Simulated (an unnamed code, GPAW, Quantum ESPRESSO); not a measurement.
# Bands by layer and vacuum level of bilayer T-MgBr2, part 2 of 3

Wanted: the bands by layer, the work function or ionisation potential, and valence spectra of bilayer T-MgBr2.

unnamed code, Quantum ESPRESSO 7.5 and GPAW 26.7.0; DFT, PBEsol, plane-wave PAW, default files, scalar-relativistic (the session's first sound run).

So far, gap on the k-mesh (eV): step 3 (relaxing the atoms) 4.64.

### Step 4. Layer-resolved bands, DOS and potential (continued)

Regions along c: top from 14.5 to 20.7 Å, middle from 9.9 to 14.4 Å.

States with weight above 0.08 nearest the zero at K of the zone, within the window kept, -3.5 to 7.6 eV (levels that the program groups as degenerate share a row):

| E (eV) | weight, total | weight, top | weight, middle |
| --- | --- | --- | --- |
| -3.10 | 1.00 | 0.26 | 0.48 |
| -2.94 | 1.00 | 0.33 | 0.34 |
| -2.65 | 2.00 | 0.48 | 1.02 |
| -2.37 | 2.00 | 0.72 | 0.56 |
| -1.94 | 1.00 | 0.31 | 0.38 |
| -1.72 | 1.00 | 0.25 | 0.49 |
| -0.90 | 2.00 | 0.67 | 0.66 |
| -0.48 | 2.00 | 0.55 | 0.89 |
| 6.12 | 1.00 | 0.34 | 0.31 |
| 6.67 | 1.00 | 0.38 | 0.24 |

States with weight above 0.08 nearest the zero at Γ of the zone, within the window kept, -3.5 to 7.6 eV (levels that the program groups as degenerate share a row):

| E (eV) | weight, total | weight, top | weight, middle |
| --- | --- | --- | --- |
| -3.27 | 1.00 | 0.29 | 0.40 |
| -2.75 | 1.00 | 0.39 | 0.23 |
| -0.91 | 1.00 | 0.34 | 0.32 |
| -0.42 | 2.00 | 0.41 | 1.18 |
| -0.34 | 2.00 | 0.58 | 0.83 |
| -0.09 | 1.00 | 0.28 | 0.42 |
| -0.06 | 2.00 | 0.70 | 0.60 |
| 0.00 | 2.00 | 0.53 | 0.94 |
| 4.64 | 1.00 | 0.30 | 0.38 |
| 5.27 | 1.00 | 0.39 | 0.21 |

States with weight above 0.08 nearest the zero at M of the zone, within the window kept, -3.5 to 7.6 eV (levels that the program groups as degenerate share a row):

| E (eV) | weight, total | weight, top | weight, middle |
| --- | --- | --- | --- |
| -3.03 | 1.00 | 0.35 | 0.29 |
| -2.77 | 1.00 | 0.30 | 0.40 |
| -1.53 | 1.00 | 0.29 | 0.42 |
| -1.25 | 1.00 | 0.23 | 0.54 |
| -1.11 | 1.00 | 0.32 | 0.36 |
| -1.09 | 1.00 | 0.37 | 0.25 |
| -0.65 | 1.00 | 0.26 | 0.48 |
| -0.59 | 1.00 | 0.33 | 0.33 |
| -0.54 | 1.00 | 0.33 | 0.34 |
| -0.39 | 1.00 | 0.24 | 0.51 |

The largest force component on a free atom is 0.046 eV/Å, a little over the usual target of 0.03 eV/Å.

### Step 5. Quantum ESPRESSO: self-consistent run

This step: DFT, PBEsol, plane waves, ultrasoft GBRV pseudopotentials, scalar-relativistic (Quantum ESPRESSO 7.5).

The main run's cell is run in Quantum ESPRESSO, with other potentials, to see which digits hang on the program.

scf.in

```
&control
  calculation = 'scf'
  prefix = 'pes'
  outdir = './tmp'
  pseudo_dir = './pp'
  tprnfor = .true.
/
&system
  ibrav = 0
  nat = 6
  ntyp = 2
  ecutwfc = 40.0
  ecutrho = 200.0
  occupations = 'smearing'
  nbnd = 34
  smearing = 'fd'
  degauss = 0.00147
/
&electrons
  conv_thr = 6e-09
  mixing_beta = 0.3
  electron_maxstep = 120
  mixing_mode = 'local-TF'
/
ATOMIC_SPECIES
Br 79.9040 br_pbesol_v1.4.uspp.F.UPF
Mg 24.3050 mg_pbesol_v1.4.uspp.F.UPF
CELL_PARAMETERS angstrom
 3.810000000 0.000000000 0.000000000
 -1.905000000 3.299556788 0.000000000
 0.000000000 0.000000000 24.390000000
ATOMIC_POSITIONS crystal
Br 0.333333333 0.666666667 0.685046659
Mg -0.000000000 -0.000000000 0.623558965
Br 0.666666667 0.333333333 0.562339698
Br 0.333333333 0.666666667 0.437660302
Mg 0.000000000 0.000000000 0.376441035
Br 0.666666667 0.333333333 0.314953341
K_POINTS automatic
12 12 1 0 0 0
```

Run with:

```
> OMP_NUM_THREADS=1 mpirun -n 8 pw.x -nk 8 -in scf.in > scf.out
```

Numbers from this step:

| Quantity | Value |
| --- | --- |
| free energy | -5618.3916 eV |
| Fermi energy | 0.004520 eV |

### Step 6. Quantum ESPRESSO: planar potential

pp.x writes the bare plus Hartree potential and average.x takes its planar mean, whose flat part in the vacuum is the vacuum level.

pp.in

```
&inputpp
  prefix = 'pes'
  outdir = './tmp'
  filplot = 'v.dat'
  plot_num = 11
/
```

average.in

```
1
v.dat
1.0
400
3
3.779
```

Run with:

```
> OMP_NUM_THREADS=1 pp.x -in pp.in > pp.out
> OMP_NUM_THREADS=1 average.x < average.in > average.out
```

This step gave:

| Property | Result |
| --- | --- |
| ionisation potential, upper face | 7.338 eV |
| upper vacuum level less the lowest empty level (Kohn–Sham affinity) | 2.694 eV |
| ionisation potential, lower face | 7.338 eV |

From the valence-band maximum. The planar mean, electrostatic potential by z:

| z (Å) | planar mean, electrostatic potential (eV) |
| --- | --- |
| 0.0 | 7.34 |
| 0.5 | 7.34 |
| 1.0 | 7.34 |
| 1.5 | 7.34 |
| 2.0 | 7.34 |
| 2.5 | 7.34 |
| 3.0 | 7.34 |
| 3.5 | 7.34 |
| 4.0 | 7.34 |
| 4.5 | 7.34 |
| 5.0 | 7.33 |
| 5.5 | 7.30 |
| 6.0 | 7.14 |
| 6.5 | 6.31 |
| 7.0 | 2.39 |
| 7.5 | 7.60 |
| 8.0 | 3.39 |
| 8.5 | -0.650 |
| 9.0 | -4.08 |
| 9.5 | -2.90 |
| 10.0 | -1.27 |
| 10.5 | 6.94 |
| 11.0 | 4.54 |
| 11.5 | 4.07 |
| 12.0 | 6.52 |
| 12.5 | 6.29 |
| 13.0 | 2.78 |
| 13.5 | 6.89 |
| 14.0 | 4.23 |
| 14.5 | -0.784 |
| 15.0 | -3.90 |
| 15.5 | -3.13 |
| 16.0 | -1.02 |
| 16.5 | 6.23 |
| 17.0 | 5.32 |
| 17.5 | 3.78 |
| 18.0 | 6.62 |
| 18.5 | 7.20 |
| 19.0 | 7.31 |
| 19.5 | 7.33 |
| 20.0 | 7.34 |
| 20.5 | 7.34 |
| 21.0 | 7.34 |
| 21.5 | 7.34 |
| 22.0 | 7.34 |
| 22.5 | 7.34 |
| 23.0 | 7.34 |
| 23.5 | 7.34 |
| 24.0 | 7.34 |

### Step 7. Projected DOS and spectra

projwfc.x splits the states by atom and shell, which the spectra need, since each shell has its own cross section.

projwfc.in

```
&projwfc
  prefix = 'pes'
  outdir = './tmp'
  filpdos = 'pes'
  ngauss = 0
  degauss = 0.00882
  DeltaE = 0.05
  Emin = -30.0
  Emax = 12.0
/
```

Run with:

```
> OMP_NUM_THREADS=1 mpirun -n 8 projwfc.x -in projwfc.in > projwfc.out
```

This step gave:

```
gap from the DOS mesh                          : 4.644 eV
share of occupied states in no projected shell : 0.0121 of the occupied states in the window
```

Maxima picked by a test of local sharpness, so broad peaks and shoulders can be missing; peaks within 0.45 eV of a curve's cut are left out. Valence peaks, by row:

| photon energy (eV) | binding energy (eV) | height (% of the maximum within 13 eV) | main shell | its share (%) |
| --- | --- | --- | --- | --- |
| 21.2 | 2.838 | 41.63 | Br 4p | 99.52 |
| 21.2 | 0.4383 | 100 | Br 4p | 99.99 |
| 60 | 13.09 | 101.8 | Br 4s | 98.04 |
| 60 | 2.988 | 36.08 | Br 4p | 64.44 |
| 60 | 0.4883 | 60.46 | Br 4p | 97.63 |
| 150 | 13.09 | 101.9 | Br 4s | 98.74 |
| 150 | 2.888 | 43.62 | Br 4p | 81.54 |
| 150 | 0.4883 | 87.45 | Br 4p | 98.98 |
| 1487 | 13.09 | 69.52 | Br 4s | 99.17 |
| 1487 | 2.838 | 44.78 | Br 4p | 92.26 |
| 1487 | 0.4383 | 100 | Br 4p | 99.7 |
| 5415 | 13.09 | 101.9 | Br 4s | 99.63 |
| 5415 | 2.888 | 29.64 | Br 4p | 85.08 |
| 5415 | 0.4383 | 61.69 | Br 4p | 99.36 |

Spectra as before, but with a recipe of its own (widths, and in some runs the light), which changes peak heights and what is resolved: Gaussian 0.15 eV, Lorentzian 0.1 eV plus 0.05 times the binding energy, linear light, analyser at 0°, emission 0° from the normal, Fermi edge at 300 K; some photon energies differ too.

### Step 8. Quantum ESPRESSO: bands

The bands are solved at chosen points on the fixed potential, and their plane-wave coefficients give each state's share by layer.

bands.in, as its differences from scf.in of step 5:

```diff
@@ -1,3 +1,3 @@
 &control
-  calculation = 'scf'
+  calculation = 'bands'
   prefix = 'pes'
@@ -5,3 +5,3 @@
   pseudo_dir = './pp'
-  tprnfor = .true.
+  verbosity = 'high'
 /
@@ -23,2 +23,3 @@
   mixing_mode = 'local-TF'
+  diago_full_acc = .true.
 /
@@ -38,3 +39,12 @@
 Br 0.666666667 0.333333333 0.314953341
-K_POINTS automatic
-12 12 1 0 0 0
+K_POINTS crystal
+48
+ 0.33333333 0.33333333 0.00000000 1
+ 0.31666667 0.31666667 0.00000000 1
+ 0.30000000 0.30000000 0.00000000 1
+ 0.28333333 0.28333333 0.00000000 1
+ 0.26666667 0.26666667 0.00000000 1
+ 0.25000000 0.25000000 0.00000000 1
+ ! [... 40 more points ...]
+ 0.36666667 0.26666667 0.00000000 1
+ 0.35000000 0.30000000 0.00000000 1
```

Run with:

```
> OMP_NUM_THREADS=1 mpirun -n 8 pw.x -nk 8 -in bands.in > bands.out
```

A(k,E), total over k along the path and E. Zero: valence-band maximum.

Ten even steps from '_' (0.05 eV⁻¹) to '@' (7.31 eV⁻¹), each cell a mean:
```
......::::====++++--::::::::::----::::..::::----------::....
........::::::::::--::......::----------::::::::--::........
....::::......::::::::--::--::::::----::::..........::::::..
________________..::::::::::::::........::::::::::::..______
____________________..........________________..____________
________________________..__________________________________
____________________________________________________________
____________________________________________________________
____________________________________________________________
____________________________________________________________
____________________________________________________________
____________________________________________________________
________......::::--==******++==--::::......________________
------======++**##%%@@@@@@@@@@%%##**********++++++++====----
----====++++++==++++==--::--==++++++++++++++****++++====----
----======--====--::..________..------------------==++==----
++++====------::..______________..::--::::..........::==++++
**++======------::::::......::::::::--==--------------==++++
..::::::....____..................__....::--------------::..
____________________________________________________________
____________________________________________________________
____________________________________________________________
```
Columns: k along the path (Å⁻¹) from 0 to 2.60; rows upwards: E (eV) from -5.43 to 7.60.

Peaks of A(k,E) at the labelled points: for each region the eleven nearest the zero at most, each over 6 % of that point's highest, and the highest may be left out; weight and spread sum the levels within three half widths or 0.3 eV, so near peaks share levels. Peaks of the spectral function, the first 40 of 64 rows:

| point | weight on | E (eV) | A (1/eV) | weight near the peak | rms spread of levels (eV) |
| --- | --- | --- | --- | --- | --- |
| K | total | -2.63 | 5.299 | 6 | 0.271 |
| K | total | -2.41 | 5.147 | 6 | 0.311 |
| K | total | -1.93 | 3.412 | 4 | 0.278 |
| K | total | -0.87 | 4.072 | 4 | 0.206 |
| K | total | -0.49 | 3.964 | 4 | 0.206 |
| K | total | 6.15 | 1.836 | 2 | 0.275 |
| K | total | 6.67 | 1.889 | 2 | 0.275 |
| K | top | -2.39 | 1.655 | 1.841 | 0.314 |
| K | top | -1.95 | 1.026 | 1.279 | 0.269 |
| K | top | -0.89 | 1.316 | 1.225 | 0.205 |
| K | top | -0.51 | 1.14 | 1.225 | 0.205 |
| K | top | 6.15 | 0.632 | 0.719 | 0.275 |
| K | top | 6.67 | 0.704 | 0.719 | 0.275 |
| K | middle | -2.63 | 2.346 | 2.426 | 0.259 |
| K | middle | -1.79 | 1.388 | 1.441 | 0.281 |
| K | middle | -0.87 | 1.443 | 1.55 | 0.204 |
| K | middle | -0.49 | 1.687 | 1.55 | 0.204 |
| K | middle | 6.13 | 0.571 | 0.562 | 0.273 |
| K | middle | 6.67 | 0.481 | 0.562 | 0.273 |
| Γ | total | -3.25 | 1.874 | 2 | 0.261 |
| Γ | total | -2.75 | 1.91 | 2 | 0.261 |
| Γ | total | -0.33 | 8.653 | 10 | 0.27 |
| Γ | total | -0.07 | 9.608 | 9 | 0.172 |
| Γ | total | 4.65 | 1.865 | 1 | 0 |
| Γ | total | 5.29 | 2.052 | 1 | 0 |
| Γ | total | 5.97 | 3.469 | 2 | 0.001 |
| Γ | total | 7.07 | 2.519 | 2 | 0.124 |
| Γ | total | 7.17 | 2.518 | 2 | 0.124 |
| Γ | top | -3.25 | 0.574 | 0.682 | 0.258 |
| Γ | top | -2.75 | 0.706 | 0.682 | 0.258 |
| Γ | top | -0.87 | 0.886 | 1.328 | 0.236 |
| Γ | top | -0.07 | 2.826 | 2.498 | 0.165 |
| Γ | top | 4.65 | 0.573 | 0.302 | 0 |
| Γ | top | 5.27 | 0.75 | 0.391 | 0 |
| Γ | top | 5.97 | 0.937 | 0.531 | 0.001 |
| Γ | top | 7.21 | 0.742 | 0.552 | 0.121 |
| Γ | middle | -3.27 | 0.726 | 0.636 | 0.25 |
| Γ | middle | -2.77 | 0.496 | 0.636 | 0.25 |
| Γ | middle | -0.35 | 4.014 | 4.329 | 0.251 |
| Γ | middle | -0.07 | 3.955 | 4.005 | 0.179 |

Levels are drawn here with a half width of 0.2 eV, so heights of A(k,E) don't compare between steps with other widths.

### Step 9. The same cell in GPAW

This step: DFT, PBEsol, PAW datasets of GPAW, plane waves, scalar-relativistic (GPAW 26.7.0).

GPAW, with its own PAW datasets and plane waves, is a further check on the main run's cell.

run.py

```python
import json
import numpy as np
from ase import Atoms
from ase.parallel import paropen
from gpaw import GPAW, PW, FermiDirac, Mixer, MixerDif, setup_paths

setup_paths.insert(0, '.')
atoms = Atoms(['Br', 'Mg', 'Br', 'Br', 'Mg', 'Br'],
              cell=[[3.81, 0.0, 0.0], [-1.905, 3.299557, 0.0], [0.0, 0.0, 24.39]],
              scaled_positions=[[0.333333, 0.666667, 0.685047], [-0.0, -0.0, 0.623559], [0.666667, 0.333333, 0.56234], [0.333333, 0.666667, 0.43766], [0.0, 0.0, 0.376441], [0.666667, 0.333333, 0.314953]],
              pbc=(True, True, True))
params = dict(mode=PW(420),
              xc='PBEsol',
              kpts={'size': (12, 12, 1), 'gamma': True},
              occupations=FermiDirac(0.02),
              nbands=-10,
              maxiter=200,
              txt='gs.txt',
              mixer=Mixer(0.05, 8, 80))
atoms.calc = calc = GPAW(**params)
atoms.get_potential_energy()
ef = calc.get_fermi_level()
nk, ns = len(calc.get_ibz_k_points()), calc.get_number_of_spins()
out = dict(free=atoms.get_potential_energy(force_consistent=True), ef=ef, nel=calc.get_number_of_electrons(), cell=atoms.cell[:], frac=atoms.get_scaled_positions(wrap=False),
           eig=[[calc.get_eigenvalues(k, s) for k in range(nk)] for s in range(ns)], forces=atoms.get_forces(apply_constraint=False))
out['v'] = calc.get_electrostatic_potential().mean(axis=(0, 1))
out['site_potential'] = calc.get_atomic_electrostatic_potentials()
dos = calc.dos(shift_fermi_level=False)
e = ef + np.arange(-30, 12, 0.05)
out['e'], out['dos'] = e - ef, dos.raw_dos(e, width=0.12)
kpts = [[0.333333, 0.333333, 0.0], [0.316667, 0.316667, 0.0], [0.3, 0.3, 0.0], [0.283333, 0.283333, 0.0], ..., [0.35, 0.3, 0.0]]  # list cut here
bands = calc.fixed_density(kpts=kpts, symmetry='off', txt='bands.txt', convergence={'bands': -2})
out['band_e'] = [[bands.get_eigenvalues(k, s) for k in range(len(kpts))] for s in range(ns)]
bands.write('bands.gpw', mode='all')
with paropen('out.json', 'w') as f:
    json.dump(out, f, default=lambda a: a.tolist())
```

Run with:

```
> gpaw-setup -f PBEsol Br > setup.log
> gpaw-setup -f PBEsol Mg > setup.log
> OMP_NUM_THREADS=1 mpirun -n 8 gpaw python run.py > run.log
```

This step gave:

```yaml
free_energy: -19.91 eV
fermi_energy: -0.6546 eV
gap_on_the_k_mesh: 4.656 eV
ionisation_potential_upper_face: 7.341 eV
upper_vacuum_level_less_the_lowest_empty_level_kohn_sham_affinity: 2.685 eV
ionisation_potential_lower_face: 7.341 eV
```

A(k,E), total over k along the path and E. Zero: valence-band maximum.

Values in eV⁻¹, 12 rows by 16 columns, each cell a mean:
```
1.0 1.4 2.0 3.0 3.3 2.3 1.8 1.9 3.0 2.3 2.0 2.3 2.6 2.7 1.2 1.0
1.0 1.2 1.1 1.3 1.7 2.0 1.9 2.1 1.8 1.9 2.1 2.0 1.7 1.7 1.6 1.0
0.0 0.0 0.0 0.1 0.1 1.0 1.6 1.3 0.4 0.1 0.1 0.5 0.9 0.3 0.1 0.0
0.0 0.0 0.0 0.0 0.0 0.1 0.1 0.1 0.0 0.0 0.0 0.0 0.0 0.0 0.0 0.0
0.0 0.0 0.0 0.0 0.0 0.0 0.1 0.0 0.0 0.0 0.0 0.0 0.0 0.0 0.0 0.0
0.0 0.0 0.0 0.1 0.1 0.1 0.1 0.1 0.1 0.1 0.1 0.0 0.0 0.0 0.0 0.0
0.1 0.1 0.2 0.3 0.5 1.0 1.4 1.2 0.7 0.4 0.2 0.2 0.2 0.1 0.1 0.1
3.2 2.9 3.7 4.8 5.6 7.1 7.2 7.2 6.4 5.3 4.7 4.2 4.2 3.7 3.3 3.2
2.3 3.5 3.3 3.1 2.8 0.9 0.3 0.5 1.8 2.8 2.5 2.8 2.8 3.3 3.3 2.3
4.9 3.9 3.3 2.5 1.7 1.4 1.3 1.3 1.6 2.2 3.1 2.2 1.9 1.9 3.0 4.8
0.3 0.4 0.3 0.2 0.2 0.4 0.6 0.5 0.2 0.2 0.4 1.4 1.8 1.7 1.1 0.4
0.0 0.0 0.0 0.0 0.0 0.0 0.0 0.0 0.0 0.0 0.0 0.1 0.1 0.1 0.1 0.0
```
Columns: k along the path (Å⁻¹) from 0 to 2.60; rows upwards: E (eV) from -5.35 to 7.56.

Peaks of A(k,E) at the labelled points: for each region the eleven nearest the zero at most, each over 6 % of that point's highest, and the highest may be left out; weight and spread sum the levels within three half widths or 0.3 eV, so near peaks share levels. Peaks of the spectral function, the first 40 of 90 rows:

| point | weight on | E (eV) | A (1/eV) | weight near the peak | rms spread of levels (eV) |
| --- | --- | --- | --- | --- | --- |
| K | total | -3.09 | 5.257 | 2 | 0.077 |
| K | total | -2.95 | 5.589 | 2 | 0.077 |
| K | total | -2.65 | 9.054 | 5 | 0.214 |
| K | total | -2.37 | 8.919 | 4 | 0.14 |
| K | total | -1.95 | 4.912 | 2 | 0.111 |
| K | total | -1.73 | 4.752 | 2 | 0.111 |
| K | total | -0.89 | 8.294 | 2 | 0 |
| K | total | -0.49 | 8.291 | 2 | 0 |
| K | total | 6.15 | 4.025 | 1 | 0 |
| K | total | 6.69 | 4.104 | 1 | 0 |
| K | top | -3.09 | 1.468 | 0.6 | 0.077 |
| K | top | -2.95 | 1.766 | 0.6 | 0.077 |
| K | top | -2.65 | 2.382 | 1.568 | 0.225 |
| K | top | -2.37 | 3.16 | 1.234 | 0.138 |
| K | top | -1.95 | 1.526 | 0.572 | 0.111 |
| K | top | -1.73 | 1.275 | 0.572 | 0.111 |
| K | top | -0.89 | 2.812 | 0.683 | 0 |
| K | top | -0.49 | 2.388 | 0.572 | 0 |
| K | top | 6.15 | 1.414 | 0.351 | 0 |
| K | top | 6.69 | 1.584 | 0.387 | 0 |
| K | middle | -3.09 | 2.321 | 0.799 | 0.076 |
| K | middle | -2.95 | 2.057 | 0.799 | 0.076 |
| K | middle | -2.65 | 4.291 | 1.864 | 0.193 |
| K | middle | -2.37 | 2.6 | 1.533 | 0.134 |
| K | middle | -1.95 | 1.861 | 0.856 | 0.111 |
| K | middle | -1.73 | 2.203 | 0.856 | 0.111 |
| K | middle | -0.89 | 2.67 | 0.633 | 0 |
| K | middle | -0.49 | 3.514 | 0.856 | 0 |
| K | middle | 6.15 | 1.197 | 0.299 | 0 |
| K | middle | 6.69 | 0.935 | 0.225 | 0 |
| Γ | total | -3.27 | 4.101 | 1 | 0 |
| Γ | total | -2.75 | 4.116 | 1 | 0 |
| Γ | total | -0.91 | 4.525 | 1 | 0 |
| Γ | total | -0.37 | 14.08 | 5 | 0.122 |
| Γ | total | -0.05 | 17.8 | 7 | 0.139 |
| Γ | total | 4.65 | 4.087 | 1 | 0 |
| Γ | total | 5.29 | 4.142 | 1 | 0 |
| Γ | total | 5.97 | 8.044 | 2 | 0.002 |
| Γ | total | 7.05 | 4.551 | 2 | 0.108 |
| Γ | total | 7.27 | 4.499 | 2 | 0.108 |

The planar mean, electrostatic potential oscillates, so the rows of the table below give means over windows of 1 Å about each position, cut where the curve ends. Its maxima inside the range that stand out by 2 % of the span (Å: eV): 8.5: -0.605, 9.9: -0.699, 12.2: 6.67, 14.5: -0.699, 15.9: -0.605. Its minima: 7.7: -10.2, 9.1: -4.06, 10.7: -10.3, 13.7: -10.3, 15.2: -4.06, 16.7: -10.2.

From the valence-band maximum. The planar mean, electrostatic potential by z; means over each step:

z (Å), planar mean, electrostatic potential (eV) and a bar from the least value:
```
        0        7.3 ##############################
        1        7.3 ##############################
        2        7.3 ##############################
        3        7.3 ##############################
        4        7.3 ##############################
        5        7.3 ##############################
        6        7.0 #############################
        7        1.1 ################
        8       -5.9 #
        9       -2.6 ########
       10       -3.0 #######
       11       -4.3 ####
       12        6.1 ###########################
       13        1.5 #################
       14       -6.2 
       15       -2.6 ########
       16       -2.8 ########
       17       -4.7 ###
       18        6.3 ############################
       19        7.3 ##############################
       20        7.3 ##############################
       21        7.3 ##############################
       22        7.3 ##############################
       23        7.3 ##############################
       24        7.3 ##############################
```

The DOS has structure finer than the step of the table below, so its rows give means over 1 eV, whole bins alone (the curve runs from -15.1 to 7.95 eV). Peaks (eV: height): -12.9: 17.8, -3.0: 7.41, -0.5: 16.4, 6.2: 5.32, 7.7: 7.98.

DOS against E, zero at the valence-band maximum; means over each step:

| E (eV) | DOS (states/eV/cell) |
| --- | --- |
| -14 | 0.738 |
| -13 | 7.26 |
| -12 | 2.5e-5 |
| -11 | 0 |
| -10 | 0 |
| -9 | 0 |
| -8 | 0 |
| -7 | 0 |
| -6 | 0 |
| -5 | 0 |
| -4 | 0.181 |
| -3 | 5.87 |
| -2 | 4.10 |
| -1 | 8.85 |
| 0 | 5.00 |
| 1 | 0 |
| 2 | 0 |
| 3 | 0 |
| 4 | 0.00108 |
| 5 | 0.350 |
| 6 | 3.60 |
| 7 | 4.10 |

Levels are drawn here with a half width of 0.08 eV, so heights of A(k,E) don't compare between steps with other widths.

[end of part 2 of 3]

[Logs are printed without paths, hosts, clocks, repeated set-up lines and the standing remarks that a program may print on its own settings, such as how far it seeks lower states.]

[Hosts, paths, dates, database ids (printed as entryN), source tags and the programs' standing remarks are cut or masked in the printed files.]

[Maps of the electrostatic potential energy from the unnamed code leave out the sawtooth potential of an applied field or a dipole correction, so their vacuum need not be flat; work functions include it.]
